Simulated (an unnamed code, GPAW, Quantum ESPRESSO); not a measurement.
# Bands by layer and vacuum level of the (100) face of CsCl-type TiAl (6-atom slab), part 8 of 8

How far below the vacuum do the levels of the (100) face of CsCl-type TiAl (6-atom slab) lie, and where along the normal do they sit?

unnamed code, Quantum ESPRESSO 7.5 and GPAW 26.7.0; DFT, LDA, plane-wave PAW, default files, scalar-relativistic (the session's first sound run).

So far, work function, upper face (eV): step 3 (relaxation, LDA) 4.16; step 4 (layer-resolved bands, DOS and potential, LDA) 4.16; step 6 (Quantum ESPRESSO: planar potential) 4.17.

## (9) The same cell in GPAW (continued)

Level of this step: DFT, LDA, PAW datasets of GPAW, plane waves, scalar-relativistic (GPAW).

Peaks of A(k,E) at the labelled points: for each region the eleven nearest the zero at most, each over 6 % of that point's highest, and the highest may be left out; weight and spread sum the levels within three half widths or 0.3 eV, so near peaks share levels. Peaks of the spectral function, the first 40 of 118 rows:

```
point  weight on  E (eV)  A (1/eV)  weight near the peak  rms spread of levels (eV)
    M      total    -4.9     3.254                     1                          0
    M      total   -4.02     3.339                     1                          0
    M      total   -2.98     6.999                     2                          0
    M      total   -2.54     8.229                     3                      0.055
    M      total   -1.54     6.603                     2                          0
    M      total   -1.06     3.562                     1                          0
    M      total    0.24     4.479                     2                      0.073
    M      total    0.34     4.527                     2                      0.073
    M      total    0.96       6.6                     2                          0
    M      total    1.76     6.514                     2                          0
    M        top    -4.9     0.599                  0.18                          0
    M        top   -4.02     0.694                 0.199                          0
    M        top   -2.98     2.991                 0.833                          0
    M        top   -2.56     4.142                 1.653                      0.058
    M        top   -1.06     1.276                 0.383                          0
    M        top    0.22     1.674                 0.519                      0.035
    M        top    0.96     4.367                  1.36                          0
    M        top    1.76     1.607                  0.48                          0
    M     middle    -4.9       1.9                 0.592                          0
    M     middle   -4.02     0.703                 0.199                          0
    M     middle   -2.98     3.217                 0.954                          0
    M     middle   -2.54     2.914                 0.968                      0.045
    M     middle   -1.54     0.861                 0.235                          0
    M     middle   -1.06     1.601                 0.482                          0
    M     middle    0.24     0.774                 0.329                      0.073
    M     middle    0.34     0.757                 0.329                      0.073
    M     middle    0.96     1.567                 0.472                          0
    M     middle    1.76     2.701                 0.838                          0
    M     bottom    -4.9     0.755                 0.227                          0
    M     bottom   -4.02     1.942                 0.601                          0
    M     bottom   -2.98     0.791                 0.213                          0
    M     bottom   -2.52     1.216                 0.379                      0.039
    M     bottom   -1.54     5.548                 1.743                          0
    M     bottom   -1.08     0.685                 0.135                          0
    M     bottom    0.36     2.965                 1.152                      0.067
    M     bottom    0.96     0.666                 0.168                          0
    M     bottom    1.76     2.205                 0.682                          0
    Γ      total   -6.46     3.216                     1                          0
    Γ      total   -4.26     3.215                     1                          0
    Γ      total   -2.48      3.28                     1                          0
```

The planar mean, electrostatic potential oscillates, so the rows of the table below give means over windows of 1.57 Å about each position, cut where the curve ends. Its maxima inside the range that stand out by 2 % of the span (Å: eV): 7.7: -4.63, 9.4: -4.68, 10.9: -5.33, 12.5: -5.38, 13.9: -6.04. Its minima: 7.0: -10.2, 8.6: -13.9, 10.1: -10.2, 11.7: -14.1, 13.2: -10.1, 14.6: -13.9.

From the Fermi level. Table of planar mean, electrostatic potential by z; means over each step:

```
z (Å)  planar mean, electrostatic potential (eV)
 0.79                                       3.46
 2.35                                       3.42
 3.92                                       3.39
 5.49                                       1.98
 7.06                                      -6.75
 8.63                                      -9.22
10.20                                      -7.34
11.77                                      -9.54
13.34                                      -7.73
14.91                                      -7.87
16.48                                       3.06
18.05                                       4.12
19.62                                       4.16
21.19                                       4.14
```

DOS against E, zero at the Fermi level; read off at these points:

```
E (eV)  DOS (states/eV/cell)
-9.500                     0
-9.250                0.0015
-9.000                 0.113
-8.750                 0.371
-8.500                 0.515
-8.250                 0.277
-8.000                 0.626
-7.750                 0.742
-7.500                 0.752
-7.250                  1.04
-7.000                  1.13
-6.750                 0.623
-6.500                  1.46
-6.250                  1.85
-6.000                  1.62
-5.750                  2.00
-5.500                  2.08
-5.250                  1.93
-5.100                  2.13
-5.000                  1.82
-4.750                  1.89
-4.500                  1.00
-4.250                  1.56
-4.000                  1.51
-3.800                  1.77
-3.750                  1.59
-3.500                  1.27
-3.250                  2.21
-3.000                  2.87
-2.750                  2.67
-2.500                  3.48
-2.300                  6.05
-2.250                  6.03
-2.000                  3.86
-1.750                  4.42
-1.500                  4.18
-1.250                  4.25
-1.100                  4.93
-1.000                  4.73
-0.750                  3.68
-0.500                  3.57
-0.250                  5.93
 0.000                  7.73
 0.250                  8.77
 0.300                  8.89
```

Levels are drawn here with a half width of 0.1 eV, so heights of A(k,E) don't compare between steps with other widths.

## (10) One cell, several programs

Each program ran the same cell and functional with its own potentials and basis. Levels are from each run's zero of energy.

```
                      quantity  unnamed    QE   GPAW
work function, upper face (eV)    4.16   4.17   4.16
               level at M (eV)   -1.06  -1.04  -1.06
               level at M (eV)    0.21   0.23   0.21
               level at M (eV)    0.36   0.34   0.36
               level at M (eV)    0.97   0.97   0.97
               level at Γ (eV)   -0.54  -0.54  -0.54
               level at Γ (eV)    0.06   0.05   0.05
               level at Γ (eV)    0.21   0.21   0.21
               level at Γ (eV)    0.63   0.64   0.63
               level at X (eV)   -0.34  -0.34  -0.34
               level at X (eV)   -0.26  -0.26  -0.26
               level at X (eV)    0.11   0.11   0.11
               level at X (eV)    0.12   0.12   0.12
```

## (11) What came out

- work function: 4.16 eV (other face 3.42 eV)
- states held at the top: 0.06 eV at Γ (98 % in the top region)
- Ti 3d centre of the filled part above −10 eV, from the plotted curve, layer 1: -1.31 eV
- Ti 3d centre of the filled part above −10 eV, from the plotted curve, layer 3: -1.87 eV

The Fermi level of the (100) face of CsCl-type TiAl (6-atom slab) lies 4.16 eV (other face 3.42 eV) below the vacuum. 1 level of weight over 0.3 between −3.0 and 1.3 eV at the labelled points keeps to the outer layers (over 60 % in the top region, under 6 % in the middle), as surface states do (in so thin a slab a quantum-well level with a node in the middle can look the same); it lies at 0.06 eV (Γ), an empty state that only inverse or two-photon photoemission would see. At 21.2 eV the valence spectrum has its highest listed peaks within 10.4 eV at 0.1 eV (Ti 3d), 1.1 eV (Ti 3d) and 2.2 eV (Ti 3d). At 1486.7 eV the valence spectrum has its highest listed peaks within 10.4 eV at 0.1 eV (Ti 3d), 1.1 eV (Ti 3d), 2.2 eV (mixed, Ti 3d leading), 3.0 eV (mixed, Ti 3d leading) and 5.6 eV (Al 3s). The shell named is the one with most of the intensity, cross sections included, not always the one with most states there. In the main run, from 1486.7 eV towards hard X-rays the Ti 4s share grows by 23 points, as its cross section falls more slowly with photon energy than those of the shells it gains on. The plane-wave programs agree on the work function, upper face to 0.01 eV. Over the 12 levels in this table, those of QE differ from the unnamed code's by 0.007 eV on average and 0.027 eV at most, matching each to the nearest level within 0.3 eV. Over the 12 levels in this table, those of GPAW differ from the unnamed code's by 0.002 eV on average and 0.006 eV at most, matching each to the nearest level within 0.3 eV. The structure comes from a computed Materials Project entry, not from a measurement. Small or evenly spaced maxima in the DOS and spectra can be ripples of the k-mesh or the slab's few quantum-well levels. The slab's own atoms span 7.6 Å, so bulk bands appear as a few quantum-well levels, and states of the two faces can mix. The program warns of density or levels in the vacuum in some of these runs, so vacuum levels and energy differences can be a little off.

Measured cost of this study's runs, whether or not they are used above (LDA, TiAl, 6 atoms), on shared hosts:

| program | run | k-mesh | cutoff | hardware | wall time |
| --- | --- | --- | --- | --- | --- |
| unnamed code | SCF, states at listed k-points, fields at the nuclei and DOS | 12×12×1 | 420 eV | 8 threads of AMD EPYC 7B13 (Zen 3) | 6 s |

Each time is that of one step. Some steps read the files of earlier runs, which need not all be listed here.

[Logs are printed without paths, hosts, clocks, repeated set-up lines and the standing remarks that a program may print on its own settings, such as how far it seeks lower states.]

[Hosts, paths, dates, database ids (printed as entryN), source tags and the programs' standing remarks are cut or masked in the printed files.]

[Maps of the electrostatic potential energy from the unnamed code leave out the sawtooth potential of an applied field or a dipole correction, so their vacuum need not be flat; work functions include it.]
